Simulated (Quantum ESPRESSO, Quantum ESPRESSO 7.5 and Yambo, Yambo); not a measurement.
**CuI (Marshite): Bethe-Salpeter spectra with Yambo**

Wanted: excitons and ε₂ of CuI (Marshite), with cost.

Method: PBE and many-body steps on it, plane waves, in Quantum ESPRESSO 7.5 and Yambo 5.3.0.

The database entry behind the starting cell differs from later determinations by our own check (about 0.15 % long (mineral sample)), so it need not match the best structure at ambient conditions.

In doubt: a PseudoDojo file used here is known to give poor structures and forces, which bears on pressures, cells, forces and phonons.

**1. The starting structure**

The structure is cubic, space group F-43m (No. 216). The conventional cell has a = 6.063 Å, b = 6.063 Å, c = 6.063 Å, α = 90.00°, β = 90.00°, γ = 90.00°. Nearest to Cu lie 4 I at 2.63 Å. Nearest to I lie 4 Cu at 2.63 Å. Farther neighbours and most contacts between anions are not listed.

The cell and positions come from the Crystallography Open Database and are kept as given unless a step says otherwise.

**2. Empty states on the mesh, 4×4×4 mesh, 200 bands**

This step: Quantum ESPRESSO 7.5; DFT, PBE with spin-orbit coupling, plane waves, norm-conserving pseudopotentials.

The sums over transitions need many empty states on a uniform mesh; this step solves for them.

Contents of pw.in:

```
&control
  calculation = 'nscf'
  prefix = 'x'
  outdir = 'o'
  pseudo_dir = 'pseudo'
/
&system
  ibrav = 0
  nat = 2
  ntyp = 2
  ecutwfc = 84.0
  nbnd = 200
  force_symmorphic = .true.
  noncolin = .true.
  lspinorb = .true.
/
&electrons
  conv_thr = 1e-9
  electron_maxstep = 80
  diago_full_acc = .true.
  diago_thr_init = 5e-6
/
ATOMIC_SPECIES
  Cu 63.546 Cu.upf
  I 126.9 I.upf
CELL_PARAMETERS angstrom
  0.0000000000 3.0315000000 3.0315000000
  3.0315000000 -0.0000000000 3.0315000000
  3.0315000000 3.0315000000 0.0000000000
ATOMIC_POSITIONS crystal
  Cu 0.2500000000 0.2500000000 0.2500000000
  I 0.0000000000 0.0000000000 0.0000000000
K_POINTS automatic
  4 4 4 0 0 0
```

Command:

```
$ OMP_NUM_THREADS=1 mpirun -n 4 pw.x -nk 4 -in pw.in > pw.out
```

The program printed:

```text
Program PWSCF v.7.5 starts

     This program is part of the open-source Quantum ESPRESSO suite
     for quantum simulation of materials; please cite
         "P. Giannozzi et al., J. Phys.:Condens. Matter 21 395502 (2009);
         "P. Giannozzi et al., J. Phys.:Condens. Matter 29 465901 (2017);
         "P. Giannozzi et al., J. Chem. Phys. 152 154105 (2020);
     in publications or presentations arising from this work. More details at

     Atomic positions and unit cell read from directory:
     o/x.save/

     Message from routine setup:
[...]
-102.9251-102.9251 -62.1027 -62.1027 -59.5187 -59.5187 -59.5186 -59.5186
[...]
[... 13 further rows ...]
    73.6288  73.6288  74.3268  74.3268  74.9665  74.9665  75.4559  75.4559
    76.5934  76.5934  78.3305  78.3306  78.3326  78.3326  78.7556  78.7556

          k = 0.3536 0.0000 0.0000 (  4865 PWs)   bands (ev):

     [... further k-points ...]

     highest occupied, lowest unoccupied level (ev):     8.7030    9.6454

     XML data file, pseudopotentials, collected wavefunctions

=------------------------------------------------------------------------------=
   JOB DONE.
=------------------------------------------------------------------------------=
```

Elapsed: 53 s, on 4 MPI ranks of Arm Neoverse V1, shared host; peak memory 0.89 GiB; 3.5 min of CPU time.

Numbers from this step:

```yaml
gap: 0.9425 eV
k_of_the_valence_top: 0, 0, 0
k_of_the_conduction_bottom: 0, 0, 0
least_direct_gap: 0.9425 eV
k_points_computed: 8
lowest_point_of_the_top_converged_band_above_the_valence_top: 66.8532 eV
```

On this mesh the gap is 0.942 eV.

The density comes from a self-consistent run that is not shown, made with spin-orbit coupling and fully relativistic files.

**3. Conversion and set-up**

This step: Yambo 5.3.0; conversion and set-up on PBE with spin-orbit coupling, plane waves, norm-conserving pseudopotentials.

The states are converted to the many-body program's format and the q mesh is built.

Command:

```
$ (cd o/x.save; p2y > p2y.log; mv SAVE ../..); yambo > setup.log
```

The program printed:

```text
 Yambo, version 5.3.0

 [02] CORE Variables Setup
 =========================

  [02.01] Unit cells
  ==================

  Cell kind             :  FCC
  Atoms in the cell     :  Cu  I
  number of Cu atoms    :  1
  number of I  atoms    :  1

  List of atomic masses
  Mass of Cu    :  63.54600
  Mass of I     :  126.9000

  List of atomic coordinates    : [cc]
  Cu1       :  2.864352  2.864352  2.864352  order 1
  I1       :  0.000000  0.000000  0.000000  order 2

  Alat factors          :  5.728705  5.728705  5.728705 [a.u.]
  Direct lattice volume :  376.0099 [a.u.]
[...]
==========================================

 IBZ Q-points                                      :   8
 BZ  Q-points                                      :   64

 K/Q-points units:
 rlu = crystal or reduced units; cc = cartesian coordinates; iku = interal k-units

 Q [1]          [rlu]:  0.000000  0.000000  0.000000
 Q [2]          [rlu]:  0.42768E-17  0.42768E-17  0.25000
 Q [3]          [rlu]: -0.85536E-17 -0.85536E-17 -0.50000
[...]
Q [7]          [rlu]:  0.72444E-17 -0.50000     -0.50000
 Q [8]          [rlu]:  0.250000 -0.500000 -0.250000

  [03.01] X indexes
  =================

   [03.01.01] Sigma indexes
   ========================

 [06] Game Over & Game summary
```

**4. Screening and self-energy, 4×4×4 mesh, 200 bands, screening to 149.7 eV**

G0W0 replaces the xc potential by the self-energy, built once from these orbitals. Only a window of levels is corrected, while the sums run over the empty bands that the input names.

This step: G0W0 on PBE with spin-orbit coupling, plane waves, norm-conserving pseudopotentials.

Contents of gw1.in:

```
HF_and_locXC
gw0
dyson
ppa
em1d
rim_cut
RandQpts= 1000000
RandGvec= 1 RL
EXXRLvcs= 84 Ry
VXCRLvcs= 336 Ry
Chimod= "HARTREE"
% BndsRnXp
 1 | 200 |
%
NGsBlkXp= 11 Ry
% LongDrXp
 1 | 1 | 1 |
%
% GbndRnge
 1 | 200 |
%
DysSolver= "n"
ExtendOut
PPAPntXp= 27.21138 eV
% QPkrange
 1 | 1 | 33 | 40 |
%
```

Command:

```
$ OMP_NUM_THREADS=2 mpirun -n 2 yambo -F gw1.in -J gw1 -C gw1 > gw1.log
```

The program printed:

```text
 Yambo, version 5.3.0

 [02] CORE Variables Setup
 =========================

  [... cell, symmetries and grids as in the set-up ...]

  [02.05] Energies & Occupations
  ==============================

  [X] === General ===
  [X] Electronic Temperature                        :  0.000000  0.000000 [eV K]
  [X] Bosonic    Temperature                        :  0.000000  0.000000 [eV K]
  [X] Finite Temperature mode                       : no
  [X] El. density                                   :  0.64610E+24 [cm-3]
[...]
Sx RL components                                 :   4957

   QP @ state[ 1 ] K range                          :  1  1
   QP @ state[ 1 ] b range                          :   33   40
   GF energies kind                                 : Perdew, Burke & Ernzerhof(X)+Perdew, Burke & Ernzerhof(C)
   GF WF`s kind                                     : Perdew, Burke & Ernzerhof(X)+Perdew, Burke & Ernzerhof(C)
   Xs energies kind                                 : Perdew, Burke & Ernzerhof(X)+Perdew, Burke & Ernzerhof(C)
   Xs WF`s kind                                     : Perdew, Burke & Ernzerhof(X)+Perdew, Burke & Ernzerhof(C)

 [11] Game Over & Game summary
```

This step gave:

```yaml
g0w0_gap_on_the_points_computed: 1.650 eV
starting_gap_on_the_mesh: 0.9425 eV
k_of_the_valence_top: 0, 0, 0
k_of_the_conduction_bottom: 0, 0, 0
least_direct_g0w0_gap_on_the_computed_points: 1.650 eV
```

The gap on the mesh goes from 0.94 eV to 1.65 eV, a correction of +0.71 eV.

The gap opens by 0.708 eV; the next steps shift the empty bands rigidly by 0.708 eV.

**5. Excitons**

Light makes an electron and a hole together. The Bethe-Salpeter equation adds their screened attraction and their exchange, in a window of bands around the gap.

This step: Bethe-Salpeter equation on PBE with a scissors shift with spin-orbit coupling, plane waves, norm-conserving pseudopotentials.

Contents of bse3.in:

```
optics
bss
bse
em1s
dipoles
rim_cut
RandQpts= 1000000
RandGvec= 1 RL
Chimod= "HARTREE"
BSKmod= "SEX"
BSEmod= "resonant"
BSSmod= "d"
BSENGexx= 30 Ry
BSENGBlk= 6 Ry
% BSEQptR
 1 | 1 |
%
% BSEBands
 31 | 44 |
%
% BEnRange
 0 | 7 | eV
%
% BDmRange
 0.1 | 0.1 | eV
%
BEnSteps= 141
% BLongDir
 1 | 0 | 0 |
%
% BndsRnXs
 1 | 112 |
%
NGsBlkXs= 6 Ry
% LongDrXs
 1 | 1 | 1 |
%
% KfnQP_E
 0.708 | 1.0 | 1.0 |
%
WRbsWF
```

Command:

```
$ OMP_NUM_THREADS=2 mpirun -n 2 yambo -F bse3.in -J bse3 -C bse3 > bse3.log
```

The program printed:

```text
 Yambo, version 5.3.0

 [02] CORE Variables Setup
 =========================

  [... cell, symmetries and grids as in the set-up ...]

  [02.05] Energies & Occupations
  ==============================

  [X] === General ===
  [X] Electronic Temperature                        :  0.000000  0.000000 [eV K]
  [X] Bosonic    Temperature                        :  0.000000  0.000000 [eV K]
  [X] Finite Temperature mode                       : no
  [X] El. density                                   :  0.64610E+24 [cm-3]
  [X] Fermi Level                                   :  8.702963 [eV]

  [X] === Gaps and Widths ===
  [X] Conduction Band Min                           :  0.942457 [eV]
  [X] Valence Band Max                              :  0.000000 [eV]
  [X] Filled Bands                                  :   36
  [X] Empty Bands                                   :   37  200
  [X] Direct Gap                                    :  0.942457 [eV]
  [X] Direct Gap localized at k                     :  1
  [X] Indirect Gap                                  :  0.942457 [eV]
  [X] Indirect Gap between kpts                     :  1  1
  [X] Last valence band width                       :  1.545123 [eV]
  [X] 1st conduction band width                     :  3.109836 [eV]

 [03] Transferred momenta grid and indexing
 ==========================================

 [BZ sampling] Q-grid is User defined and/or read from the database

 IBZ Q-points                                      :   8
 BZ  Q-points                                      :   64

 K/Q-points units:
 rlu = crystal or reduced units; cc = cartesian coordinates; iku = interal k-units

 Q [1]          [rlu]:  0.000000  0.000000  0.000000
 Q [2]          [rlu]:  0.42768E-17  0.42768E-17  0.25000
 Q [3]          [rlu]: -0.85536E-17 -0.85536E-17 -0.50000
 Q [4]          [rlu]: -0.36222E-17  0.25000      0.25000
 Q [5]          [rlu]:  0.32032E-16  0.25000      0.50000
 Q [6]          [rlu]: -0.85536E-17  0.25000     -0.25000
 Q [7]          [rlu]:  0.72444E-17 -0.50000     -0.50000
 Q [8]          [rlu]:  0.250000 -0.500000 -0.250000

  [03.01] X + BSE indexes
  =======================

   [03.01.01] Sigma indexes
   ========================

 [04] Coloumb potential Random Integration (RIM)
 ===============================================

  [04.01] RIM initialization
  ==========================

  * Diagonal components only detected *

  8 x (sBL volume)        :  0.082461 [a.u.]
  sBZ random points       :  1000000
  Points outside the sBZ  :   7996195
  RL volume               :  0.659691 [a.u.]
  Integrated volume       :  0.660005 [a.u.]

  [04.02] RIM integrals
  =====================

  Gamma point sphere radius             :  0.078953 [a.u.]
  Points outside the sphere             :   799659
  [Int_sBZ(q=0) 1/q^2]*(Vol_sBZ)^(-1/3) =:  7.764404
                                 should be <:  7.795600

  Summary of Coulomb integrals for non-metallic bands |Q|[au] RIM/Bare

  Q [1] 0.100000E-4 0.995998 * Q [2] 0.237462 1.065485
  Q [4] 0.274197 1.063764 * Q [6] 0.387774 1.026090
  Q [5] 0.454705 1.019492 * Q [3] 0.474924 1.016875
  Q [7] 0.548395 1.013693 * Q [8] 0.613124 1.010607

 [05] External/Internal QP corrections
 =====================================

 [QP_apply] Action to be applied: USER defined scissor

  [05.01]  QP corrections report
  ==============================

  [K+QP] === General ===
  [K+QP] Electronic Temperature                     :  0.000000  0.000000 [eV K]
  [K+QP] Bosonic    Temperature                     :  0.000000  0.000000 [eV K]
  [K+QP] Finite Temperature mode                    : no
  [K+QP] El. density                                :  0.64610E+24 [cm-3]
  [K+QP] Fermi Level                                :  0.000000 [eV]

  [K+QP] === Gaps and Widths ===
  [K+QP] Conduction Band Min                        :  1.650457 [eV]
  [K+QP] Valence Band Max                           :  0.000000 [eV]
  [K+QP] Filled Bands                               :   36
  [K+QP] Empty Bands                                :   37  200
  [K+QP] Direct Gap                                 :  1.650457 [eV]
  [K+QP] Direct Gap localized at k                  :  1
  [K+QP] Indirect Gap                               :  1.650457 [eV]
  [K+QP] Indirect Gap between kpts                  :  1  1
  [K+QP] Last valence band width                    :  1.545123 [eV]
  [K+QP] 1st conduction band width                  :  3.109836 [eV]

  [coarse-grid] Minimum Bare Gap        [ev]:  0.942457
  [coarse-grid] Minimum Gap Correction  [ev]:  0.708000

  Eqp @ K [1]
  -111.6281 -111.6281  -70.8057  -70.8057  -68.2216  -68.2216  -68.2216  -68.2216
  -46.91414 -46.91414 -46.91414 -46.91414 -45.20346 -45.20346 -45.20081 -45.20081
  -45.20081 -45.20081 -14.19721 -14.19721  -4.25633  -4.25633  -3.66515  -3.66515
  -3.665148 -3.665148 -2.000241 -2.000241 -2.000241 -2.000241 -0.420772 -0.420772
  -0.30425E-09 -0.22933E-09 -0.13246E-09   0.0000       1.6505       1.6505       5.3596       5.3596
    5.43655   5.43655   5.43655   5.43655   8.82501   8.82501  10.25142  10.25142
[...]
Eqp @ K [2]
[...]
Eqp @ K [3]
[...]
Eqp @ K [4]
[...]
Eqp @ K [5]
[...]
[... 2 further k-points ...]
  Eqp @ K [8]
[...]
12.52809  12.78265  13.03453  13.06740  15.55459  15.60084  16.90108  16.95691
   17.18178  17.19683  17.36173  17.36727  18.04627  18.05964  19.21479  19.24346
   19.37332  19.42789  21.77145  21.78292  22.97881  22.97897  23.28134  23.29873

 [06] Dipoles
 ============

  [06.01] Setup: observables and procedures
  =========================================

  [WARNING] [x,Vnl] slows the Dipoles computation. To neglect it rename the ns.kb_pp file

  [WARNING] [r,Vnl^pseudo] included in position and velocity dipoles.

  [WARNING] In case H contains other non local terms, these are neglected

 [07] Static Dielectric Matrix
 =============================

 [WR./bse3//ndb.em1s]------------------------------------------------------------
  Brillouin Zone Q/K grids (IBZ/BZ)                :    8   64    8   64
  RL vectors                                       :   5961 [WF]
  Coulomb cutoff potential                         : none
  Electronic Temperature                           :  0.000000 [K]
  Bosonic    Temperature                           :  0.000000 [K]
  Static diel. fun.  energies                      : Perdew, Burke & Ernzerhof(X)+Perdew, Burke & Ernzerhof(C)
  wavefunctions                                    : Perdew, Burke & Ernzerhof(X)+Perdew, Burke & Ernzerhof(C)
  Global Gauge                                     : length
  X matrix size                                    :  113
  X band range                                     :    1  112
  X e/h energy range                               : -1.000000 -1.000000 [eV]
  X Time ordering                                  : T
  X Hxc Kernel                                     : HARTREE
  X Drude frequency                                :  0.000000  0.000000
  X poles                                          :  100.0000 [o/o]
  RL vectors in the sum                            :   5961
  [r,Vnl] included                                 : yes
  Field direction                                  :  0.577350E-5  0.577350E-5  0.577350E-5
  BZ energy Double Grid                            : no
  BZ energy DbGd points                            : 0
  BZ Q point size factor                           : -1.000000
  X Optical Averaged directions                    : none

 [08] Bethe Salpeter Equation driver
 ===================================

  [08.01] Bethe Salpeter Equation @q1
  ===================================

   [08.01.01] Transition pre-analysis @q1
   ======================================

   [08.01.02] Transition Groups build-up @q1
   =========================================

   [BSK] Transition groups (total):  16
   [BSK] Size (resonant):  3072
   [BSK]         (total):  3072
   [BSK] N. of matrices :  1

   [08.01.03] Loading Dipoles @q1
   ==============================

   [08.01.04] Independent Particles properties @q1
   ===============================================

   ==========================================================

   [BSE] Exchange components :  1067
   [BSE] Correlation components :   113   411

    [08.01.05.01] Screened interaction header I/O
    =============================================

    [08.01.05.02] Main kernel loop
    ==============================

    [08.01.05.03] Wave-Function Phases
    ==================================

    [BSE] WF phases found       :  37.87202 [o/o]

   [08.01.06] BSE solver(s) @q1
   ============================

   [08.01.07] Diago Solver @q1
   ===========================

 [11] Game Over & Game summary
```

Numbers from this step:

```yaml
transitions_in_the_window: 3072
direct_gap_of_the_transition_levels: 1.650 eV
lowest_state: 1.407 eV
first_strong_exciton_over_a_fiftieth_of_the_strongest_listed: 1.416 eV
binding_of_the_lowest_state_below_the_direct_gap: 0.2435 eV
coulomb_term_of_one_mesh_cell: 0.2521 eV
```

The binding is 0.97 times the screened Coulomb term of one mesh cell (0.25 eV), so it is not shown settled.

The lowest state lies at 1.407 eV, 0.244 eV under the direct gap.

Lines within 3 meV are set at the lowest of them, and the highest group, which the list may cut short, is left out. Exciton lines, with heights relative to the strongest:

| position (eV) | lines merged | strength, relative |
| --- | --- | --- |
| 1.407 | 5 | 0.3 |
| 1.416 | 3 | 100 |
| 1.818 | 1 | 0.0 |
| 1.824 | 3 | 17 |
| 2.802 | 5 | 0.0 |
| 2.830 | 3 | 57 |
| 2.939 | 1 | 0.0 |

The ε₂ has structure finer than the step of the table below, so its rows give means over 0.2 eV, whole bins alone (the curve runs from 0 to 7 eV). Peaks (eV: height): BSE 1.40: 19.6, 2.95: 17.0, 4.35: 16.0, 6.10: 7.30; no electron-hole interaction 1.65: 16.8, 3.40: 11.6, 4.95: 19.1, 6.60: 9.34.

Field along x; broadening 0.1 eV; transition window only. Limits: finite bands, cutoff and mesh; d shell near the gap, gap tends to lie low; exciton not shown settled in the k mesh. Table of ε₂ by photon energy; means over each step:

| photon energy (eV) | BSE | no electron-hole interaction |
| --- | --- | --- |
| 0.2 | 0.206 | 0.130 |
| 0.4 | 0.276 | 0.164 |
| 0.6 | 0.398 | 0.216 |
| 0.8 | 0.646 | 0.306 |
| 1.0 | 1.30 | 0.484 |
| 1.2 | 4.29 | 0.932 |
| 1.4 | 15.6 | 2.75 |
| 1.6 | 6.29 | 12.0 |
| 1.8 | 4.20 | 6.58 |
| 2.0 | 1.96 | 2.89 |
| 2.2 | 1.16 | 1.71 |
| 2.4 | 1.44 | 0.828 |
| 2.6 | 3.36 | 0.795 |
| 2.8 | 12.7 | 1.20 |
| 3.0 | 13.8 | 3.33 |
| 3.2 | 5.08 | 10.0 |
| 3.4 | 2.48 | 10.7 |
| 3.6 | 1.46 | 5.89 |
| 3.8 | 2.08 | 1.91 |
| 4.0 | 3.50 | 1.30 |
| 4.2 | 9.21 | 1.69 |
| 4.4 | 13.2 | 1.95 |
| 4.6 | 8.48 | 5.42 |
| 4.8 | 6.52 | 14.5 |
| 5.0 | 4.19 | 16.1 |
| 5.2 | 3.31 | 6.71 |
| 5.4 | 2.07 | 3.98 |
| 5.6 | 1.88 | 2.31 |
| 5.8 | 1.97 | 1.75 |
| 6.0 | 5.43 | 1.64 |
| 6.2 | 6.00 | 3.46 |
| 6.4 | 4.12 | 6.78 |
| 6.6 | 2.38 | 8.72 |
| 6.8 | 1.21 | 5.56 |

(Continued in part 2 of 3.)

[Paths, hosts, dates, memory and timing lines, banners, echoed tables and standing remarks are left out of the program output.]

[Logs are printed without paths, hosts, clocks, repeated set-up lines and the standing remarks that a program may print on its own settings, such as how far it seeks lower states.]

[Runs of the session that timed out or met a known fault of the program may be left out.]

[Hosts, paths, dates, database ids (printed as entryN), source tags and the programs' standing remarks are cut or masked in the printed files.]
